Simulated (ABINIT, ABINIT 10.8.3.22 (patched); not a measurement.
**Excitons of Li2HN (R3m): kernels and approximations**

Aim: the absorption spectrum of Li2HN (R3m) with electron-hole interaction, and what each part of the kernel does.

Main program and level: ABINIT 10.8.3.22 (patched build); PBEsol and many-body steps on it, plane waves.

This is a report of a sequence of runs, with most program output left out.

### 1. The structure

It takes space group R3m (No. 160, trigonal). Conventional cell: a = 3.603 Å, b = 3.603 Å, c = 9.097 Å, α = 90.00°, β = 90.00°, γ = 120.00°. Li has 1 H at 1.76 Å and 3 N at 2.09 Å nearest. Nearest to Li lie 4 N at 2.07 to 2.29 Å and 3 H at 2.08 Å. Nearest to H lie 1 N at 1.03 Å and 4 Li at 1.76 to 2.08 Å. Nearest to N lie 1 H at 1.03 Å and 7 Li at 2.07 to 2.29 Å. Farther neighbours and most contacts between anions are not listed.

The cell and positions are those that the Materials Project relaxed with its own functionals (PBE, PBE+U or r2SCAN), kept fixed.

### 2. Empty states on the mesh, 4×4×4 mesh, 33 bands

This step: ABINIT 10.8.3.22 (patched build); DFT, PBEsol, plane waves, norm-conserving pseudopotentials.

The sums over transitions need many empty states on a uniform mesh; this step solves for them.

File run.abi:

```
acell 3*1.0 Angstrom
rprim 
  1.801550854310 1.040125870694 3.032341226900
  -1.801550854310 1.040125870694 3.032341226900
  0.000000000000 -2.080251741389 3.032341226900
ntypat 3
znucl 3 1 7
natom 4
typat 1 1 2 3
xred 
  0.282210000000 0.282210000000 0.282210000000
  0.747246000000 0.747246000000 0.747246000000
  0.088517000000 0.088517000000 0.088517000000
  0.975026000000 0.975026000000 0.975026000000
pp_dirpath "pseudos"
pseudos "Li.upf, H.upf, N.upf"
ecut 36
ngkpt 4 4 4
nshiftk 1
shiftk 0 0 0
kptopt 1
chksymbreak 0
iscf -2
irdden 1
istwfk *1
nband 33
nbdbuf 4
tolwfr 1e-09
nstep 60
prtvol 0
indata_prefix "in"
outdata_prefix "out"
tmpdata_prefix "tmp"
```

On the command line:

```bash
$ abinit run.abi > log
```

Elapsed: 13 s, on 1 MPI rank of Intel Xeon Platinum 8375C at 2.90GHz (Ice Lake), shared host; peak memory 0.07 GiB.

This step gave:

```yaml
gap: 2.408 eV
k_of_the_valence_top: 0, 0, 0
k_of_the_conduction_bottom: 0, 0, 0
least_direct_gap: 2.408 eV
k_points_computed: 13
lowest_point_of_the_top_converged_band_above_the_valence_top: 37.80 eV
```

On this mesh the gap is 2.408 eV.

The density comes from a self-consistent run that is not shown.

### 3. Screening, 4×4×4 mesh, 29 bands, screening to 98 eV

The RPA dielectric matrix is built and inverted for each q.

This step: RPA screening on PBEsol, plane waves, norm-conserving pseudopotentials.

run.abi: that of step 2 with these lines changed.

```diff
@@ -22,10 +22,11 @@
 chksymbreak 0
-iscf -2
-irdden 1
 istwfk *1
-nband 33
-nbdbuf 4
-tolwfr 1e-09
-nstep 60
-prtvol 0
+occopt 1
+irdwfk 1
+optdriver 3
+nband 29
+ecuteps 3.6
+inclvkb 2
+awtr 1
+symchi 1
 indata_prefix "in"
```

On the command line:

```bash
$ abinit run.abi > log
```

Run time: 13 s. Hardware: 1 MPI rank; peak memory 0.17 GiB.

Numbers from this step:

```yaml
eps_infinity_with_local_fields_on_this_mesh_along_the_program_s_q_direction: 3.644
the_same_without_local_fields: 4.144
plasma_frequency: 22.03 eV
plane_waves_in_the_screening_matrix: 65
```

Local fields lower ε∞ by 12 %. On a Γ-centred mesh this coarse the value itself is usually too large, while a short band sum pulls it down.

### 4. Self-energy, 4×4×4 mesh, 29 bands, screening to 98 eV

The self-energy is evaluated for the states that the input lists, and the levels follow from it, in one-shot runs by the linearised quasiparticle equation.

This step: G0W0 on PBEsol, plane waves, norm-conserving pseudopotentials.

run.abi: that of step 3 with these lines changed.

```diff
@@ -25,8 +25,15 @@
 irdwfk 1
-optdriver 3
+optdriver 4
 nband 29
+gwcalctyp 0
+ecutsigx 36
+symsigma 1
+nkptgw 1
+kptgw 
+  0.0000000000 0.0000000000 0.0000000000
+bdgw 
+  5 8
 ecuteps 3.6
-inclvkb 2
-awtr 1
-symchi 1
+irdscr 1
+ppmodel 1
 indata_prefix "in"
```

On the command line:

```bash
$ abinit run.abi > log
```

Elapsed: 2.5 s, on 1 MPI rank; peak memory 0.17 GiB.

This step gave:

* G0W0 gap on the points computed: 3.880 eV
* starting gap on the mesh: 2.408 eV
* k of the valence top: 0, 0, 0
* k of the conduction bottom: 0, 0, 0
* least direct G0W0 gap on the computed points: 3.880 eV

The gap on the mesh goes from 2.41 eV to 3.88 eV, a correction of +1.47 eV.

The gap opens by 1.472 eV; the next steps shift the empty bands rigidly by 1.472 eV.

### 5. Excitons

Light makes an electron and a hole together. The Bethe-Salpeter equation adds their screened attraction and their exchange, in a window of bands around the gap.

This step: Bethe-Salpeter equation on PBEsol with a scissors shift, plane waves, norm-conserving pseudopotentials.

run.abi: that of step 4 with these lines changed.

```diff
@@ -25,15 +25,17 @@
 irdwfk 1
-optdriver 4
-nband 29
-gwcalctyp 0
-ecutsigx 36
-symsigma 1
-nkptgw 1
-kptgw 
-  0.0000000000 0.0000000000 0.0000000000
-bdgw 
-  5 8
+optdriver 99
+bs_calctype 1
+mbpt_sciss 1.472 eV
+bs_loband 4
+nband 8
+bs_exchange_term 1
+bs_coulomb_term 11
+bs_coupling 0
+bs_algorithm 1
+bs_freq_mesh 0 10 0.1 eV
+zcut 0.15 eV
 ecuteps 3.6
+ecutwfn 18
+inclvkb 2
 irdscr 1
-ppmodel 1
 indata_prefix "in"
```

On the command line:

```bash
$ abinit run.abi > log
```

It took 6.9 s on 1 MPI rank; peak memory 0.09 GiB.

Numbers from this step:

```
direct gap of the transition levels                            : 3.880 eV
transitions in the window                                      : 384
first strong exciton (over a fiftieth of the strongest listed) : 3.000 eV
lowest state                                                   : 3.000 eV
binding of the lowest state below the direct gap               : 0.8796 eV
Coulomb term of one mesh cell                                  : 0.8652 eV
```

The binding is 1.0 times the screened Coulomb term of one mesh cell (0.87 eV), so it is not shown settled.

The lowest state lies at 3.000 eV, 0.880 eV under the direct gap.

Lines within 3 meV are set at the lowest of them, and the highest group, which the list may cut short, is left out. Lines of the exciton spectrum (strongest = 100):

| position (eV) | lines merged | oscillator strength, relative |
| --- | --- | --- |
| 3.000 | 2 | 77 |
| 4.301 | 2 | 100 |
| 4.538 | 1 | 0.0 |
| 4.565 | 2 | 0.4 |
| 4.617 | 1 | 0.0 |
| 4.689 | 2 | 3.6 |
| 4.752 | 1 | 5.8 |
| 4.755 | 2 | 20 |
| 4.815 | 2 | 8.7 |

Mean over the three Cartesian directions of q; broadening 0.15 eV; transition window only. Limits: finite bands, cutoff and mesh; coarse k mesh; exciton not shown settled in the k mesh. The ε₂ by photon energy; read off at these points:

| photon energy (eV) | BSE | no electron-hole interaction | Kohn-Sham, no shift |
| --- | --- | --- | --- |
| 0.00 | 0 | 0 | 0 |
| 0.30 | 0.00847 | 0.0036 | 0.00953 |
| 0.70 | 0.0209 | 0.00863 | 0.0241 |
| 1.00 | 0.0322 | 0.0127 | 0.0385 |
| 1.40 | 0.0528 | 0.0192 | 0.0701 |
| 1.70 | 0.0769 | 0.0251 | 0.122 |
| 2.10 | 0.140 | 0.0356 | 0.427 |
| 2.40 | 0.264 | 0.0470 | 2.00 |
| 2.80 | 1.32 | 0.0730 | 0.373 |
| 3.00 | 3.54 | 0.0966 | 0.283 |
| 3.10 | 2.52 | 0.114 | 0.282 |
| 3.40 | 0.639 | 0.229 | 0.394 |
| 3.80 | 0.643 | 1.58 | 1.55 |
| 4.10 | 1.91 | 0.722 | 3.44 |
| 4.30 | 4.93 | 0.355 | 4.31 |
| 4.50 | 2.60 | 0.286 | 3.06 |
| 4.80 | 4.01 | 0.353 | 1.80 |
| 4.90 | 4.80 | 0.422 | 2.04 |
| 5.20 | 2.25 | 1.09 | 5.25 |
| 5.50 | 1.96 | 3.07 | 3.09 |
| 5.80 | 4.69 | 4.38 | 2.50 |
| 5.90 | 4.44 | 3.78 | 2.57 |
| 6.20 | 3.14 | 1.98 | 2.52 |
| 6.60 | 2.29 | 4.99 | 1.40 |
| 6.90 | 1.88 | 3.35 | 2.24 |
| 7.20 | 3.53 | 2.60 | 2.65 |
| 7.30 | 4.01 | 2.51 | 3.70 |
| 7.60 | 3.79 | 2.65 | 3.80 |
| 7.90 | 3.33 | 1.51 | 4.42 |
| 8.30 | 1.82 | 2.36 | 2.50 |
| 8.60 | 2.71 | 2.09 | 3.13 |
| 9.00 | 2.54 | 4.00 | 3.54 |
| 9.30 | 2.04 | 4.26 | 1.67 |
| 9.70 | 1.44 | 2.42 | 0.992 |
| 10.00 | 0.720 | 3.52 | 0.708 |

### 6. Triplet (no exchange term)

run.abi: that of step 5 with these lines changed.

```diff
@@ -28,5 +28,5 @@
 mbpt_sciss 1.472 eV
-bs_loband 4
+bs_loband 5
 nband 8
-bs_exchange_term 1
+bs_exchange_term 0
 bs_coulomb_term 11
@@ -34,3 +34,3 @@
 bs_algorithm 1
-bs_freq_mesh 0 10 0.1 eV
+bs_freq_mesh 0 8 0.05 eV
 zcut 0.15 eV
```

On the command line:

```bash
$ abinit run.abi > log
```

Elapsed: 5.1 s, on 1 MPI rank; peak memory 0.09 GiB.

The lowest triplet lies at 2.948 eV; without spin-orbit coupling triplets are dark, so no spectrum is read.

### 7. Beyond Tamm-Dancoff

run.abi: that of step 6 with these lines changed.

```diff
@@ -30,5 +30,5 @@
 nband 8
-bs_exchange_term 0
+bs_exchange_term 1
 bs_coulomb_term 11
-bs_coupling 0
+bs_coupling 1
 bs_algorithm 1
```

On the command line:

```bash
$ abinit run.abi > log
```

Elapsed: 8.1 s, on 1 MPI rank; peak memory 0.09 GiB.

This step gave:

```
direct gap of the transition levels              : 3.880 eV
transitions in the window                        : 256
lowest state                                     : 3 eV
binding of the lowest state below the direct gap : 0.8800 eV
Coulomb term of one mesh cell                    : 0.8652 eV
```

The binding is 1.0 times the screened Coulomb term of one mesh cell (0.87 eV), so it is not shown settled.

The lowest state lies at 3.000 eV, 0.880 eV under the direct gap.

### 8. RPA with local fields (no direct term)

run.abi: that of step 7 with these lines changed.

```diff
@@ -28,9 +28,9 @@
 mbpt_sciss 1.472 eV
-bs_loband 5
+bs_loband 4
 nband 8
 bs_exchange_term 1
-bs_coulomb_term 11
-bs_coupling 1
-bs_algorithm 1
-bs_freq_mesh 0 8 0.05 eV
+bs_coulomb_term 0
+bs_coupling 0
+bs_algorithm 2
+bs_freq_mesh 0 10 0.1 eV
 zcut 0.15 eV
@@ -40,2 +40,4 @@
 irdscr 1
+bs_haydock_niter 300
+bs_haydock_tol -0.02 0
 indata_prefix "in"
```

On the command line:

```bash
$ abinit run.abi > log
```

The job ended after 2 s (1 MPI rank; peak memory 0.09 GiB).

This step gave:

```
direct gap of the transition levels : 3.880 eV
transitions in the window           : 384
```

### 9. Model screening

run.abi: that of step 8 with these lines changed.

```diff
@@ -31,3 +31,3 @@
 bs_exchange_term 1
-bs_coulomb_term 0
+bs_coulomb_term 21
 bs_coupling 0
@@ -39,3 +39,4 @@
 inclvkb 2
-irdscr 1
+mdf_epsinf 3.64
+irdden 1
 bs_haydock_niter 300
```

On the command line:

```bash
$ abinit run.abi > log
```

Wall time 7.5 s (1 MPI rank); peak memory 0.09 GiB.

Numbers from this step:

* direct gap of the transition levels: 3.880 eV
* transitions in the window: 384
* Coulomb term of one mesh cell: 0.8652 eV

The ε₂ has structure finer than the step of the table below, so its rows give means over 0.5 eV, whole bins alone (the curve runs from 0 to 10 eV). Peaks (eV: height): BSE 3.00: 3.37, 4.30: 4.82, 5.00: 4.20, 5.80: 4.82, 7.70: 4.29, 8.60: 2.86, 9.10: 2.82; no electron-hole interaction 3.90: 1.98, 5.80: 4.38, 6.70: 5.12, 8.90: 4.37; Kohn-Sham, no shift 2.40: 2.00, 4.30: 4.31, 5.20: 5.25, 7.90: 4.42, 8.90: 4.36.

Mean over the three Cartesian directions of q; broadening 0.15 eV; transition window only. Limits: finite bands, cutoff and mesh; coarse k mesh; exciton not shown settled in the k mesh. ε₂ against photon energy; means over each step:

| photon energy (eV) | BSE | no electron-hole interaction | Kohn-Sham, no shift |
| --- | --- | --- | --- |
| 0.5 | 0.0141 | 0.00609 | 0.0166 |
| 1.0 | 0.0314 | 0.0128 | 0.0394 |
| 1.5 | 0.0585 | 0.0212 | 0.0880 |
| 2.0 | 0.119 | 0.0330 | 0.386 |
| 2.5 | 0.416 | 0.0530 | 1.20 |
| 3.0 | 2.09 | 0.102 | 0.318 |
| 3.5 | 0.630 | 0.450 | 0.594 |
| 4.0 | 1.52 | 1.16 | 2.90 |
| 4.5 | 3.31 | 0.317 | 3.21 |
| 5.0 | 3.37 | 0.658 | 3.32 |
| 5.5 | 2.55 | 3.06 | 3.39 |
| 6.0 | 3.82 | 3.09 | 2.56 |
| 6.5 | 2.58 | 3.48 | 1.68 |
| 7.0 | 2.21 | 3.27 | 2.23 |
| 7.5 | 3.89 | 2.54 | 3.95 |
| 8.0 | 3.15 | 1.68 | 3.52 |
| 8.5 | 2.45 | 2.30 | 3.09 |
| 9.0 | 2.42 | 3.99 | 3.26 |
| 9.5 | 2.11 | 3.43 | 1.20 |

### 10. Empty states on the mesh, 6×6×6 mesh, 22 bands

This step: DFT, PBEsol, plane waves, norm-conserving pseudopotentials.

File run.abi:

```
acell 3*1.0 Angstrom
rprim 
  1.801550854310 1.040125870694 3.032341226900
  -1.801550854310 1.040125870694 3.032341226900
  0.000000000000 -2.080251741389 3.032341226900
ntypat 3
znucl 3 1 7
natom 4
typat 1 1 2 3
xred 
  0.282210000000 0.282210000000 0.282210000000
  0.747246000000 0.747246000000 0.747246000000
  0.088517000000 0.088517000000 0.088517000000
  0.975026000000 0.975026000000 0.975026000000
pp_dirpath "pseudos"
pseudos "Li.upf, H.upf, N.upf"
ecut 36
ngkpt 6 6 6
nshiftk 1
shiftk 0.11 0.21 0.31
kptopt 3
chksymbreak 0
iscf -2
irdden 1
istwfk *1
nband 22
nbdbuf 4
tolwfr 1e-09
nstep 60
prtvol 0
indata_prefix "in"
outdata_prefix "out"
tmpdata_prefix "tmp"
```

On the command line:

```bash
$ abinit run.abi > log
```

The job ended after 2 min (1 MPI rank; peak memory 0.23 GiB).

This step gave:

```yaml
gap: 2.485 eV
k_of_the_valence_top: 0.0183, 0.035, 0.0517
k_of_the_conduction_bottom: 0.0183, 0.035, 0.0517
least_direct_gap: 2.485 eV
k_points_computed: 216
lowest_point_of_the_top_converged_band_above_the_valence_top: 21.81 eV
```

On this mesh the gap is 2.485 eV.

### 11. Denser, shifted k mesh (6×6×6)

This step: Bethe-Salpeter equation on PBEsol with a scissors shift, plane waves, norm-conserving pseudopotentials.

run.abi: that of step 10 with these lines changed.

```diff
@@ -22,10 +22,23 @@
 chksymbreak 0
-iscf -2
+istwfk *1
+occopt 1
+irdwfk 1
+optdriver 99
+bs_calctype 1
+mbpt_sciss 1.472 eV
+bs_loband 4
+nband 8
+bs_exchange_term 1
+bs_coulomb_term 21
+bs_coupling 0
+bs_algorithm 2
+bs_freq_mesh 0 10 0.1 eV
+zcut 0.15 eV
+ecuteps 3
+ecutwfn 18
+inclvkb 2
+mdf_epsinf 3.64
 irdden 1
-istwfk *1
-nband 22
-nbdbuf 4
-tolwfr 1e-09
-nstep 60
-prtvol 0
+bs_haydock_niter 300
+bs_haydock_tol -0.02 0
 indata_prefix "in"
```

On the command line:

```bash
$ abinit run.abi > log
```

Elapsed: 65 s, on 1 MPI rank; peak memory 0.61 GiB.

This step gave:

```yaml
direct_gap_of_the_transition_levels: 3.957 eV
transitions_in_the_window: 1296
coulomb_term_of_one_mesh_cell: 0.5768 eV
```

### 12. Empty states on the mesh, 8×8×8 mesh, 22 bands

This step: DFT, PBEsol, plane waves, norm-conserving pseudopotentials.

run.abi: that of step 11 with these lines changed.

```diff
@@ -17,3 +17,3 @@
 ecut 36
-ngkpt 6 6 6
+ngkpt 8 8 8
 nshiftk 1
@@ -22,23 +22,10 @@
 chksymbreak 0
+iscf -2
+irdden 1
 istwfk *1
-occopt 1
-irdwfk 1
-optdriver 99
-bs_calctype 1
-mbpt_sciss 1.472 eV
-bs_loband 4
-nband 8
-bs_exchange_term 1
-bs_coulomb_term 21
-bs_coupling 0
-bs_algorithm 2
-bs_freq_mesh 0 10 0.1 eV
-zcut 0.15 eV
-ecuteps 3
-ecutwfn 18
-inclvkb 2
-mdf_epsinf 3.64
-irdden 1
-bs_haydock_niter 300
-bs_haydock_tol -0.02 0
+nband 22
+nbdbuf 4
+tolwfr 1e-09
+nstep 60
+prtvol 0
 indata_prefix "in"
```

On the command line:

```bash
$ abinit run.abi > log
```

Wall time 4.4 min (1 MPI rank); peak memory 0.48 GiB.

This step gave:

```yaml
gap: 2.452 eV
k_of_the_valence_top: 0.0138, 0.0263, 0.0388
k_of_the_conduction_bottom: 0.0138, 0.0263, 0.0388
least_direct_gap: 2.452 eV
k_points_computed: 512
lowest_point_of_the_top_converged_band_above_the_valence_top: 21.72 eV
```

On this mesh the gap is 2.452 eV.

### 13. Denser, shifted k mesh (8×8×8)

This step: Bethe-Salpeter equation on PBEsol with a scissors shift, plane waves, norm-conserving pseudopotentials.

run.abi: that of step 12 with these lines changed.

```diff
@@ -22,10 +22,23 @@
 chksymbreak 0
-iscf -2
+istwfk *1
+occopt 1
+irdwfk 1
+optdriver 99
+bs_calctype 1
+mbpt_sciss 1.472 eV
+bs_loband 4
+nband 8
+bs_exchange_term 1
+bs_coulomb_term 21
+bs_coupling 0
+bs_algorithm 2
+bs_freq_mesh 0 10 0.1 eV
+zcut 0.15 eV
+ecuteps 3
+ecutwfn 18
+inclvkb 2
+mdf_epsinf 3.64
 irdden 1
-istwfk *1
-nband 22
-nbdbuf 4
-tolwfr 1e-09
-nstep 60
-prtvol 0
+bs_haydock_niter 300
+bs_haydock_tol -0.02 0
 indata_prefix "in"
```

On the command line:

```bash
$ abinit run.abi > log
```

Wall time 5.5 min (1 MPI rank); peak memory 1.4 GiB.

This step gave:

```yaml
direct_gap_of_the_transition_levels: 3.924 eV
transitions_in_the_window: 3072
coulomb_term_of_one_mesh_cell: 0.4326 eV
```

(Part 1 of 2 ends here.)

[Paths, hosts, dates, memory and timing lines, banners, echoed tables and standing remarks are left out of the program output.]

[Logs are printed without paths, hosts, clocks, repeated set-up lines and the standing remarks that a program may print on its own settings, such as how far it seeks lower states.]

[Runs of the session that timed out or met a known fault of the program may be left out.]

[Hosts, paths, dates, database ids (printed as entryN), source tags and the programs' standing remarks are cut or masked in the printed files.]

[G0W0 gaps are taken among the corrected bands and points alone; a level outside them can change the order at an edge.]

[Where the unnamed code stands beside ABINIT at settings called matched, ABINIT's density can come from a denser mesh and the files from another edition; pairs whose starting gaps differed by over 0.03 eV were left out, so agreement reads better than it is.]
